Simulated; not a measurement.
# Angle-resolved view of the (100) face of CsCl-type SnSb (slab Sn2Sb3), part 4 of 4

Aim: the bands that angle-resolved photoemission would see on the (100) face of CsCl-type SnSb (slab Sn2Sb3), and the vacuum level.

DFT, PBEsol, plane-wave PAW, default files, scalar-relativistic (the session's first sound run).

So far, work function, upper face (eV): step 2 (relaxing the atoms, PBEsol) 4.63; step 3 (bands by layer, PBEsol) 4.64; step 4 (with spin–orbit coupling, PBEsol spin-orbit) 4.60; step 5 (core holes, PBEsol) 4.55.

### Step 6. Maps in the surface zone

System of this step: Sn2Sb3. The cell holds 5 atoms: 3 Sb and 2 Sn. Cell: a = 3.502 Å, b = 3.502 Å, c = 21.004 Å, α = 90.0°, β = 90.0°, γ = 90.0°. It derives from SnSb. How the cell was made: not stoichiometric; both faces alike. Regions: L1, 1 atom (1 Sb); L2, 1 atom (1 Sn); L3, 1 atom (1 Sb); rest, 2 atoms (1 Sn and 1 Sb). Vacuum lies along c.

Analysers record intensity over the zone at fixed energy, so the same weights are taken on a square grid of wave vectors.

Contents of input.yaml:

```yaml
crystal:
  lattice:
    - [3.502, 0.0, 0.0]
    - [0.0, 3.502, 0.0]
    - [0.0, 0.0, 21.004]
  atoms:
    - { symbol: Sb, position: [1.0, 1.0, 0.6998776601] }
    - { symbol: Sn, position: [0.5, 0.5, 0.6088502194] }
    - { symbol: Sb, position: [1.0, 1.0, 0.5] }
    - { symbol: Sn, position: [0.5, 0.5, 0.3911497806] }
    - { symbol: Sb, position: [1.0, 1.0, 0.3001223399] }
kpoints:
  mp_grid: { grid: [10, 10, 1] }
scf:
  occupations: { method: fermi_dirac, width: 0.05 }
  n_extra_bands: 9
hamiltonian:
  xc: pbesol
  pseudopotentials: { kind: paw }
output:
  forces: true
  write_potential: true
  volumetric_format: []
  eigenstates:
    kpoints:
      - [0.380215, 0.380215, 0.0]
      - [0.4318638, 0.380215, 0.0]
      - [0.4835125, 0.380215, 0.0]
      - [-0.4648387, 0.380215, 0.0]
      - [-0.41319, 0.380215, 0.0]
      - [-0.3615412, 0.380215, 0.0]
      # [... 83 more points ...]
      - [0.0, -0.0516487, 0.0]
      - [0.0, 0.0, 0.0]
    e_range: [-3.0, 1.5]
    unfold:
      supercell_matrix: [[1, 0, 0], [0, 1, 0], [0, 0, 1]]
      layers:
        axis: 3
        edges: [0.109682, 0.418362, 0.418462, 0.581538, 0.581638, 0.890317]
```

Command:

```
dft run input.yaml --threads 4 --pin off --max-ram 8192MiB --backend cpu --events-out ev --progress --plain --runs-dir out
```

Numbers of over 12 decimals in the logs are rounded to 6 here.

Output:

```text
[...]
Crystal: 5 atoms, lattice volume = 257.593 Å³
Basis set: ecut = 420 eV, 5003 PW (Γ), exchange–correlation on 48×48×288 points (8 copies of the dense FFT grid, shifted against one another)
Bands: 46, of which v1, the nominal top of the filled ones, is band 37 counted from 1 (36 counted from 0)
Symmetry: 16 space group operations
[...]
k-points: 21 of 100
[...]
SCF iter   1: F=—  HF=-31122.449506 eV  |F-HF|=—  |Δ(HF+E_count)|=         —  Δρ=2.13e-3  dr2=2.96e-2  ethr=1.77e-3  ⟨swp⟩=10.0  Hψ=4469  notcnv=0  defer=10
[...]
SCF iter   7: F=-31122.441018 eV  HF=-31122.441018 eV  |F-HF|=7.01e-9  |Δ(HF+E_count)|=   1.83e-8  Δρ=1.21e-6  dr2=9.10e-9  ethr=1.37e-10  ⟨swp⟩=11.0  Hψ=6529  notcnv=0
SCF 1 converged in 7 iterations: F = -31122.441018 eV  dr2 = 9.10e-9
[...]
SCF converged after 7 iterations
Free energy (F): -31122.441018 eV
[...]
Internal energy: -31122.405854 eV  (E = F + TS)
E sigma→0 (E₀):  -31122.423436 eV
Entropy (-TS):   -0.035164 eV (-7.033 meV/atom)
Fermi energy:    3.580076 eV
[...]
--- Forces (eV/Å), atoms counted from 1 ---
  atom   1  Sb     0.00000000     0.00000000     0.22169544
  atom   2  Sn    -0.00000000     0.00000000    -0.29364980
  atom   3  Sb    -0.00000000     0.00000000     0.00000000
  atom   4  Sn    -0.00000000     0.00000000     0.29364980
  atom   5  Sb     0.00000000     0.00000000    -0.22169544
  max |Σ_I F_I| component: 2.78e-17 eV/Å
--- Band table (eV; the first three rows and the last of 21) ---
  k-point 0: bands = [... 33 lower, 4.0050, 4.5024, 4.5024, 4.9004, 5.5765, 5.5765, 6.7795, 7.5342, ... 5 higher]
  k-point 1: bands = [... 33 lower, 3.6361, 4.1337, 4.4260, 4.6241, 5.4836, 5.6648, 7.0825, 7.4468, ... 5 higher]
  k-point 2: bands = [... 33 lower, 2.1977, 4.1603, 4.5129, 4.6115, 4.9797, 5.9130, 6.6255, 6.9428, ... 5 higher]
  k-point 20: bands = [... 33 lower, -0.2560, 1.0210, 1.0210, 2.4914, 3.2474, 3.6978, 3.7275, 3.7275, ... 5 higher]
```

It took 11 s on 4 threads of AMD EPYC 7B13 (Zen 3), shared host; peak memory 0.95 GiB; 43 s of CPU time.

Numbers from this step:

```
free energy               : -31122.4410 eV
energy at zero smearing   : -31122.4234 eV
smearing term TS          : 0.03516 eV
Fermi energy              : 3.580 eV
symmetry operations       : 16
work function, upper face : 4.637 eV
work function, lower face : 4.637 eV
```

A(k, E = +0.00 eV), top over kx and ky. Zero: Fermi level; centre [0, 0, 0]; axes [1, 0, 0], [0, 1, 0].

Ten even steps from '_' (0.12 eV⁻¹) to '@' (1.73 eV⁻¹):
```
__--........::--##::::::::::::::##--::........--__
----%%%%----::::++::__________::++::::----%%%%----
..%%@@@@==..::::**--..______..--**::::..==@@@@%%..
..%%@@@@==..--::++::..______..::++::--..==@@@@%%..
..--====..::..::++::__________::++::..::..====--..
..--....::..::--++----::::::----++--::..::....--..
::::::--..::==::::==--______--==::::==::..--::::::
--::::::::--::..__..==::..::==..__..::--::::::::--
##++**++++++::____..==..__..==..____::++++++**++##
::::--::::--==......--::__::--......==--::::--::::
::__....__----====--**--==--**--====----__....__::
::________::__::..::--++::++--::..::__::________::
::________::__..____==::..::==____..__::________::
::________::__::..::--++::++--::..::__::________::
::__....__----====--**--==--**--====----__....__::
::::--::::--==......--::__::--......==--::::--::::
##++**++++++::____..==..__..==..____::++++++**++##
--::::::::--::..__..==::..::==..__..::--::::::::--
::::::--..::==::::==--______--==::::==::..--::::::
..--....::..::--++----::::::----++--::..::....--..
..--====..::..::++::__________::++::..::..====--..
..%%@@@@==..--::++::..______..::++::--..==@@@@%%..
..%%@@@@==..::::**--..______..--**::::..==@@@@%%..
----%%%%----::::++::__________::++::::----%%%%----
__--........::--##::::::::::::::##--::........--__
```
Columns: kx (Å⁻¹) from -1.11 to 1.11; rows upwards: ky (Å⁻¹) from -1.11 to 1.11.

A(k, E = -0.50 eV), top over kx and ky. Zero: Fermi level; centre [0, 0, 0]; axes [1, 0, 0], [0, 1, 0].

Ten even steps from '0' (0.09 eV⁻¹) to '9' (1.22 eV⁻¹):
```
1588311638432348361138851
5322631673567653761362235
8232495720111110275942328
8222373631122211363732228
3643621686777776861263463
1397202338311138332027931
1153122235433345322213511
6676632144200024412366766
3723833432400042343383273
8301685425643465245861038
4511734246876786424371154
3612713004712174003172163
2712713003624263003172172
3612713004712174003172163
4511734246876786424371154
8301685425643465245861038
3723833432400042343383273
6676632144200024412366766
1153122235433345322213511
1397202338311138332027931
3643621686777776861263463
8222373631122211363732228
8232495720111110275942328
5322631673567653761362235
1588311638432348361138851
```
Columns: kx (Å⁻¹) from -1.11 to 1.11; rows upwards: ky (Å⁻¹) from -1.11 to 1.11.

Levels are drawn here with a half width of 0.2 eV, so heights of A(k,E) don't compare between steps with other widths.

In the map at +0.00 eV the intensity peaks 1.18 Å⁻¹ from the map's centre (the map runs past the first zone), and 49 % of the points pass 30 % of that peak; the grid step of 0.09 Å⁻¹ is coarse against sharp contours.

### Step 7. Summary of results

```yaml
work_function: 4.64 eV
states_held_at_the_top: 0.12 eV at M (49 % on each face); 0.92 eV at Γ (47 % on each face)
sb_core_shifts_among_the_listed_atoms_from_the_last_listed_one: -0.10 to +0.00 eV
```

What this shows: The Fermi level of the (100) face of CsCl-type SnSb (slab Sn2Sb3) lies 4.64 eV below the vacuum. 2 levels of weight over 0.3 between −3.0 and 1.9 eV at the labelled points keep to the outer layers (over 36 % in the top region, under 6 % in the middle), as surface states do (in so thin a slab a quantum-well level with a node in the middle can look the same); of these the nearest to the zero is at 0.12 eV (M), an empty state that only inverse or two-photon photoemission would see. Core shifts: Sb -0.10 to +0.00 eV. At 21.2 eV the valence spectrum has its highest listed peaks within 10.8 eV at 0.3 eV (Sb 5p), 1.4 eV (Sb 5p) and 2.6 eV (Sb 5p). At 1486.7 eV the valence spectrum has its highest listed peaks within 13 eV at 0.3 eV (Sb 5p), 1.4 eV (Sb 5p), 2.6 eV (Sb 5p), 7.0 eV (mixed, Sn 5s leading) and 9.2 eV (Sb 5s), and the deeper Sb 4d line at 28.9 eV is higher still (without the spin–orbit splitting that a measurement shows). The shell named is the one with most of the intensity, cross sections included, not always the one with most states there. In the main run, from 1486.7 eV towards hard X-rays the Sb 5s share grows by 11 points, as its cross section falls more slowly with photon energy than those of the shells it gains on. With spin-orbit coupling on, the work function moves from 4.64 to 4.60 eV. Semilocal functionals put filled localised shells such as Sb 4d too near the top of the filled states. Small or evenly spaced maxima in the DOS and spectra can be ripples of the k-mesh or the slab's few quantum-well levels. The slab's own atoms span 8.4 Å, so bulk bands appear as a few quantum-well levels, and states of the two faces can mix.

[Logs are printed without paths, hosts, clocks, repeated set-up lines and the standing remarks that a program may print on its own settings, such as how far it seeks lower states.]

[Hosts, paths, dates, database ids (printed as entryN), source tags and the programs' standing remarks are cut or masked in the printed files.]

[Maps of the electrostatic potential energy from the program leave out the sawtooth potential of an applied field or a dipole correction, so their vacuum need not be flat; work functions include it.]
